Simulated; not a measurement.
# The gap of InAgTe2 (I-42d): a ladder of methods and an error budget, part 3 of 4

Wanted: the gap of InAgTe2 (I-42d) by functionals, hybrids and G0W0, carried to the basis limit, with what remains uncertain.

Density functionals, hybrids, G0W0, plane waves, PAW. Known limits of the many-body steps: not at the basis limit; screening runs away on this mesh; d shell near the gap, gap tends to lie low; no spin-orbit coupling; coarse k mesh.

So far. Step 10 (G0W0, 4×4×4 mesh, 461 empty bands, screening to 84 eV …): Against the run with 4×4×4 mesh, 163 empty bands, screening to 42 eV, PAW set soft_1 files, the gap moves by −0.012 eV.

In doubt: one-shot GW on d or f shells is unsure, so the values of those runs are not to be relied on; masses and optical values from hybrid runs of this build are listed as unsure (step 13), which bears on the screening that GW takes from such a start.

### Step 11. G0W0, 4×4×4 mesh, 993 empty bands, screening to 140 eV, PAW set soft_1 files

Level of this step: G0W0 on PBE, plane waves, PAW; PAW set soft_1.

Input file input.yaml:

```yaml
crystal:
  lattice:
    - [-3.2336, 3.2336, 6.31655]
    - [3.2336, -3.2336, 6.31655]
    - [3.2336, 3.2336, -6.31655]
  atoms:
    - { symbol: In, position: [0.5, 0.5, 0.0] }
    - { symbol: In, position: [0.25, 0.75, 0.5] }
    - { symbol: Ag, position: [0.0, 0.0, 0.0] }
    - { symbol: Ag, position: [0.75, 0.25, 0.5] }
    - { symbol: Te, position: [0.375, 0.3868, 0.5118] }
    - { symbol: Te, position: [0.6132, 0.125, 0.9882] }
    - { symbol: Te, position: [0.875, 0.8632, 0.4882] }
    - { symbol: Te, position: [0.1368, 0.625, 0.0118] }
kpoints:
  mp_grid: { grid: [4, 4, 4] }
hamiltonian:
  xc: pbe
  pseudopotentials: { kind: paw, paw: { folder: soft_1 } }
scf:
  occupations: { method: fixed }
gw:
  n_empty_bands: 993
  ecut_chi: 140.0
  qp_bands: [v2, c2]
  qp_kpoints: band_edges
  screening: { model: contour_deformation }
```

Launch:

```console
> dft run input.yaml --threads 3 --pin off --max-ram 92160MiB --backend cuda --events-out ev --progress --plain --runs-dir out --devices 1 --max-vram 13GiB
```

Numbers of over 12 decimals in the logs are rounded to 6 here.

What it wrote:

```text
GPUs: using 1 of 1 available (devices: 1).
[...]
GPU FFT provider: cuFFT
GPU libraries: cuBLAS 13.8.2, cuFFT 12.4.0, cuSOLVER 12.3.4
Crystal: 8 atoms, lattice volume = 264.188 Å³
Basis set: ecut = 420 eV, 5149 PW (Γ)
Bands: 77, of which v1, the nominal top of the filled ones, is band 64 counted from 1 (63 counted from 0)
Symmetry: 8 space group operations
[...]
k-points: 13 of 64 (time reversal used)
[...]
GPU buffer pool allocated for 157464 grid points (all kernels)
[...]
SCF iter   1: F=—  HF=-54299.366569 eV  |F-HF|=—  |Δ(HF+E_count)|=         —  Δρ=2.18e-2  dr2=1.16e0  ethr=3.10e-3  ⟨swp⟩=4.9  Hψ=3198  notcnv=0  defer=143
[...]
SCF iter   9: F=-54299.237822 eV  HF=-54299.237822 eV  |F-HF|=4.35e-8  |Δ(HF+E_count)|=   2.57e-7  Δρ=2.64e-6  dr2=2.34e-8  ethr=7.81e-11  ⟨swp⟩=14.7  Hψ=5216  notcnv=0
SCF 1 converged in 9 iterations: F = -54299.237822 eV  dr2 = 2.34e-8
[...]
G₀W₀ screening: q 1/13
[... further progress lines ...]
[...]
SCF converged after 9 iterations
Free energy (F): -54299.237822 eV
[...]
Internal energy: -54299.237822 eV  (E = F + TS)
E sigma→0 (E₀):  -54299.237822 eV
Fermi energy:    7.648886 eV
[...]
--- Band table (eV; the first three rows and the last of 13) ---
  k-point 0: bands = [... 60 lower, 5.8432, 7.5499, 7.5499, 7.6489, 8.0668, 9.8333, 9.9594, 11.2617, ... 9 higher]
  k-point 1: bands = [... 60 lower, 6.2275, 6.3884, 6.9443, 7.3858, 9.2979, 9.9327, 10.6340, 10.8712, ... 9 higher]
  k-point 2: bands = [... 60 lower, 6.7944, 6.7944, 7.1311, 7.1311, 8.9331, 8.9331, 10.6067, 10.6067, ... 9 higher]
  k-point 12: bands = [... 60 lower, 6.3588, 6.3588, 6.7253, 6.7253, 9.5827, 9.5827, 9.8811, 9.8811, ... 9 higher]
[...]
0    63      7.5499   -19.6074     1.5764   -17.5485  0.7226     7.0301     7.0673  root
     0    64      7.6489   -19.7787     1.6281   -17.6680  0.7220     7.1290     7.1663  root
     0    65      8.0668   -10.3137    -3.4881   -13.8143  0.7464     8.0792     8.0792  root
     0    66      9.8333    -6.7706    -3.5196   -10.1577  0.7489     9.7021     9.7007  root
     1    63      6.9443   -19.2418     2.0717   -16.6439  0.7112     6.3686     6.4181  root ?
     1    64      7.3858   -19.4457     1.7115   -17.2324  0.7202     6.8422     6.8841  root
     1    65      9.2979   -10.9087    -3.5518   -14.4996  0.7327     9.3371     9.3370  root
     1    66      9.9327    -9.3457    -3.7578   -13.1291  0.7337     9.9583     9.9583  root
     2    63      7.1311   -19.4080     2.0047   -16.8724  0.7149     6.5499     6.6001  root ?
     2    64      7.1311   -19.4080     2.0047   -16.8724  0.7149     6.5499     6.6001  root ?
     2    65      8.9331    -9.6910    -3.6000   -13.3137  0.7412     8.9558     8.9558  root
     2    66      8.9331    -9.6910    -3.6000   -13.3137  0.7412     8.9558     8.9558  root
     3    63      7.0731   -18.8872     1.7422   -16.6352  0.7175     6.5187     6.5632  root
     3    64      7.4152   -19.4560     1.7390   -17.2179  0.7194     6.8748     6.9162  root
     3    65      9.2160   -11.3002    -3.4259   -14.7464  0.7337     9.2364     9.2363  root
     3    66     10.1727    -9.6217    -3.8435   -13.5121  0.7290    10.2197    10.2196  root
     6    63      7.1816   -19.3970     1.8508   -17.0312  0.7174     6.6209     6.6666  root ?
     6    64      7.2430   -19.3664     1.8416   -17.0118  0.7174     6.6850     6.7300  root ?
     6    65      9.0478    -9.9192    -3.6045   -13.5506  0.7390     9.0748     9.0747  root
     6    66      9.8057    -9.7051    -3.7167   -13.4506  0.7332     9.8346     9.8345  root
     8    63      7.1568   -19.0057     1.7364   -16.7614  0.7183     6.6051     6.6489  root
     8    64      7.1568   -19.0057     1.7364   -16.7614  0.7183     6.6051     6.6489  root
     8    65      9.2812   -12.0677    -3.2725   -15.3526  0.7320     9.2936     9.2936  root
     8    66      9.8372    -8.6753    -3.6392   -12.2951  0.7383     9.8179     9.8178  root
     9    63      6.5509   -18.7695     2.1539   -16.0700  0.7068     5.9496     6.0053  root ?
     9    64      7.2309   -19.3269     1.8110   -17.0045  0.7178     6.6748     6.7195  root
     9    65      9.5398   -10.7372    -3.6359   -14.4255  0.7308     9.5923     9.5921  root
     9    66      9.8129    -9.5736    -3.7162   -13.3125  0.7330     9.8357     9.8356  root
    11    63      6.7498   -18.8546     2.0557   -16.2606  0.7102     6.1586     6.2116  root ?
    11    64      6.7498   -18.8546     2.0557   -16.2606  0.7102     6.1586     6.2116  root ?
    11    65      9.5496   -10.3537    -3.6766   -14.0753  0.7326     9.5948     9.5946  root
    11    66      9.5496   -10.3537    -3.6766   -14.0753  0.7326     9.5948     9.5946  root
    12    63      6.7253   -18.9148     2.1777   -16.1838  0.7090     6.1144     6.1720  root ?
    12    64      6.7253   -18.9148     2.1777   -16.1838  0.7090     6.1144     6.1720  root ?
    12    65      9.5827   -10.2355    -3.5568   -13.8127  0.7338     9.6032     9.6031  root
    12    66      9.5827   -10.2355    -3.5568   -13.8127  0.7338     9.6032     9.6031  root
```

The job ended after 3.1 min (1 × NVIDIA H100 80GB HBM3 (shared by 6 runs) with 3 threads of AMD EPYC 7R13 (Zen 3), shared host; peak memory 4.9 GiB; 4.8 min of CPU time).

Numbers from this step:

```yaml
bands_summed: 1057
rpa_eps_infinity_on_this_mesh_eigenvalues: 19.94, 19.94, 29.12
plane_waves_in_the_screening_matrix: 1009
q_points_in_the_mesh: 64
g0w0_gap_on_the_mesh: 0.9129 eV
k_of_the_valence_top: 0, 0, 0
k_of_the_conduction_bottom: 0, 0, 0
starting_gap_on_the_mesh: 0.4179 eV
z_at_the_valence_top: 0.7220
z_at_the_conduction_bottom: 0.7464
least_direct_g0w0_gap_on_the_computed_points: 0.9129 eV
```

Against the run with 4×4×4 mesh, 461 empty bands, screening to 84 eV, PAW set soft_1 files, the gap moves by −0.04 eV.

Limits: finite bands, cutoff and mesh; d shell near the gap, gap tends to lie low; no spin-orbit coupling; coarse k mesh. v1 is the top filled band, c1 the lowest empty one. Levels before and after the correction, in eV, zero at the valence-band top of each column:

```csv
,conduction bottom,valence top
Kohn-Sham,0.42,0.00
G0W0,0.91,0.00
```

```
           level  occupation  energy (eV)
Kohn-Sham   Γ v2           2       -0.099
Kohn-Sham   Γ v1           2        0.000
Kohn-Sham   Γ c1           0        0.418
Kohn-Sham   Γ c2           0        2.184
     G0W0   Γ v2           2       -0.099
     G0W0   Γ v1           2        0.000
     G0W0   Γ c1           0        0.913
     G0W0   Γ c2           0        2.534
```

The parts of the quasiparticle energy at the two band edges (eV; QP = start + Σx + Σc − Vxc):

```
       run               edge  start      Σx     Σc     Vxc     Z    QP
 227 bands        valence top   7.65  -19.78   2.13  -17.67  0.73  7.67
 227 bands  conduction bottom   8.07  -10.31  -2.93  -13.81  0.75  8.63
 525 bands        valence top   7.65  -19.78   1.80  -17.67  0.72  7.33
 525 bands  conduction bottom   8.07  -10.31  -3.28  -13.81  0.75  8.28
1057 bands        valence top   7.65  -19.78   1.63  -17.67  0.72  7.17
1057 bands  conduction bottom   8.07  -10.31  -3.49  -13.81  0.75  8.08
```

### Step 12. G0W0@PBE, 2×2×2 mesh, 461 empty bands, screening to 84 eV, PAW set soft_1 files

A second mesh at equal bands and cutoff isolates the sampling error. Bands and cutoff differ from the step before, so it is read against an earlier run that matches them.

Changes to input.yaml since step 11:

```diff
@@ -15,3 +15,3 @@
 kpoints:
-  mp_grid: { grid: [4, 4, 4] }
+  mp_grid: { grid: [2, 2, 2] }
 hamiltonian:
@@ -22,4 +22,4 @@
 gw:
-  n_empty_bands: 993
-  ecut_chi: 140.0
+  n_empty_bands: 461
+  ecut_chi: 84
   qp_bands: [v2, c2]
```

What it wrote:

```text
GPUs: using 1 of 1 available (devices: 1).
[...]
concurrent solve slots: 2 of 3 are kept, ahead of what memory takes: no pass of the eigensolver takes more rounds on 2
[...]
GPU FFT provider: cuFFT
GPU libraries: cuBLAS 13.8.2, cuFFT 12.4.0, cuSOLVER 12.3.4
Crystal: 8 atoms, lattice volume = 264.188 Å³
Basis set: ecut = 420 eV, 5149 PW (Γ)
[...]
1    66      8.9404    -9.4287    -3.7519   -13.3109  0.7406     9.0715     9.0708  root
[...]
3    63      6.7398   -19.0484     2.5070   -16.1586  0.7134     6.3474     6.3569  root
     3    64      6.7398   -19.0484     2.5070   -16.1586  0.7134     6.3474     6.3569  root
     3    65      9.5918   -10.1113    -3.5883   -13.8032  0.7363     9.6958     9.6953  root
     3    66      9.5918   -10.1113    -3.5883   -13.8032  0.7363     9.6958     9.6953  root
[key lines of the parts left out:]
SCF converged after 9 iterations
Free energy (F): -54299.019383 eV
Fermi energy:    7.667135 eV
```

Run time: 13 s. Hardware: 1 × NVIDIA H100 80GB HBM3 (shared by 6 runs) with 3 threads; peak memory 1.5 GiB.

Numbers from this step:

```yaml
bands_summed: 525
rpa_eps_infinity_on_this_mesh_eigenvalues: 96.74, 96.74, 174.4
plane_waves_in_the_screening_matrix: 445
g0w0_gap_on_the_mesh: 0.8536 eV
k_of_the_valence_top: 0, 0, 0
k_of_the_conduction_bottom: 0, 0, 0
starting_gap_on_the_mesh: 0.4070 eV
least_direct_g0w0_gap_on_the_computed_points: 0.8536 eV
```

Against the run with 4×4×4 mesh, 461 empty bands, screening to 84 eV, PAW set soft_1 files, the gap moves by −0.10 eV.

### Step 13. G0W0@HSE06, 4×4×4 mesh, 461 empty bands, screening to 84 eV, PAW set soft_1 files

One-shot GW remembers its start. Another functional's orbitals and levels show by how much.

This step: G0W0 on HSE06, plane waves, PAW; PAW set soft_1.

Changes to input.yaml since step 12:

```diff
@@ -15,5 +15,5 @@
 kpoints:
-  mp_grid: { grid: [2, 2, 2] }
+  mp_grid: { grid: [4, 4, 4] }
 hamiltonian:
-  xc: pbe
+  xc: hse06
   pseudopotentials: { kind: paw, paw: { folder: soft_1 } }
```

What it wrote:

```text
GPUs: using 1 of 1 available (devices: 1).
[...]
GPU FFT provider: cuFFT
GPU libraries: cuBLAS 13.8.2, cuFFT 12.4.0, cuSOLVER 12.3.4
Crystal: 8 atoms, lattice volume = 264.188 Å³
Basis set: ecut = 420 eV, 5149 PW (Γ)
Bands: 77, of which v1, the nominal top of the filled ones, is band 64 counted from 1 (63 counted from 0)
Symmetry: 8 space group operations
[...]
k-points: 13 of 64 (time reversal used)
[...]
1    65      9.5792   -10.3360    -3.3595   -13.9021  0.7951     9.7865     9.7858  root
     1    66     10.1997    -8.6583    -3.4508   -12.2314  0.7972    10.3223    10.3219  root
[...]
12    63      6.1140   -18.1559     1.9018   -16.1481  0.7738     6.0079     6.0082  root
    12    64      6.1140   -18.1559     1.9018   -16.1481  0.7738     6.0079     6.0082  root
    12    65      9.8105    -9.4774    -3.3068   -12.9420  0.7969     9.9686     9.9682  root
    12    66      9.8105    -9.4774    -3.3068   -12.9420  0.7969     9.9686     9.9682  root
[key lines of the parts left out:]
Free energy (F): -54332.163917 eV
Fermi energy:    7.128799 eV
```

The job ended after 3.1 min (1 × NVIDIA H100 80GB HBM3 (shared by 6 runs) with 3 threads; peak memory 3.4 GiB).

Numbers from this step:

```
bands summed                                 : 525
RPA ε∞ on this mesh (eigenvalues)            : 7.205, 7.205, 7.468
plane waves in the screening matrix          : 445
G0W0 gap on the mesh                         : 1.460 eV
k of the valence top                         : 0, 0, 0
k of the conduction bottom                   : 0, 0, 0
starting gap on the mesh                     : 1.278 eV
least direct G0W0 gap on the computed points : 1.460 eV
```

Against the run with 4×4×4 mesh, 461 empty bands, screening to 84 eV, PAW set soft_1 files on PBE, the gap moves by +0.51 eV, while the start moved by +0.86 eV.

### Step 14. G0W0@PBE, 4×4×4 mesh, 461 empty bands, screening to 84 eV, plasmon pole, PAW set soft_1 files

A plasmon pole stands in for the full frequency dependence of the screening; this run shows what that costs in accuracy.

This step: G0W0 on PBE, plane waves, PAW; PAW set soft_1.

Changes to input.yaml since step 13:

```diff
@@ -17,3 +17,3 @@
 hamiltonian:
-  xc: hse06
+  xc: pbe
   pseudopotentials: { kind: paw, paw: { folder: soft_1 } }
@@ -26,2 +26,2 @@
   qp_kpoints: band_edges
-  screening: { model: contour_deformation }
+  screening: { model: godby_needs }
```

What it wrote:

```text
GPUs: using 1 of 1 available (devices: 1).
[...]
GPU FFT provider: cuFFT
GPU libraries: cuBLAS 13.8.2, cuFFT 12.4.0, cuSOLVER 12.3.4
Crystal: 8 atoms, lattice volume = 264.188 Å³
Basis set: ecut = 420 eV, 5149 PW (Γ)
Bands: 77, of which v1, the nominal top of the filled ones, is band 64 counted from 1 (63 counted from 0)
Symmetry: 8 space group operations
[...]
k-points: 13 of 64 (time reversal used)
[...]
1    66      9.9327    -9.3457    -3.5711   -13.1291  0.8026    10.1452    10.1448  root
[...]
12    63      6.7253   -18.9148     2.2370   -16.1838  0.7857     6.2297     6.2314  root
    12    64      6.7253   -18.9148     2.2370   -16.1838  0.7857     6.2297     6.2314  root
    12    65      9.5827   -10.2355    -3.3603   -13.8127  0.8010     9.7999     9.7995  root
    12    66      9.5827   -10.2355    -3.3603   -13.8127  0.8010     9.7999     9.7995  root
[key lines of the parts left out:]
SCF converged after 9 iterations
Free energy (F): -54299.237822 eV
Fermi energy:    7.648886 eV
```

Wall time 74 s (1 × NVIDIA H100 80GB HBM3 (shared by 6 runs) with 3 threads); peak memory 3.3 GiB; 2.5 min of CPU time.

Numbers from this step:

| Item | Value |
| --- | --- |
| bands summed | 525 |
| plasmon-pole fit frequency | 25.85 eV |
| RPA ε∞ on this mesh (eigenvalues) | 19.96, 19.96, 29.13 |
| plane waves in the screening matrix | 445 |
| G0W0 gap on the mesh | 1.019 eV |
| k of the valence top | 0, 0, 0 |
| k of the conduction bottom | 0, 0, 0 |
| starting gap on the mesh | 0.4179 eV |
| least direct G0W0 gap on the computed points | 1.019 eV |

Against the run with 4×4×4 mesh, 461 empty bands, screening to 84 eV, PAW set soft_1 files, the gap moves by +0.07 eV.

(Continued in part 4 of 4.)

[Paths, hosts, dates, memory and timing lines, banners, echoed tables and standing remarks are left out of the program output.]

[Logs are printed without paths, hosts, clocks, repeated set-up lines and the standing remarks that a program may print on its own settings, such as how far it seeks lower states.]

[Runs of the session that timed out or met a known fault of the program may be left out.]

[Cells called generated may have been cut or substituted from an entry of the Crystallography Open Database or the Materials Project.]

[Hosts, paths, dates, database ids (printed as entryN), source tags and the programs' standing remarks are cut or masked in the printed files.]
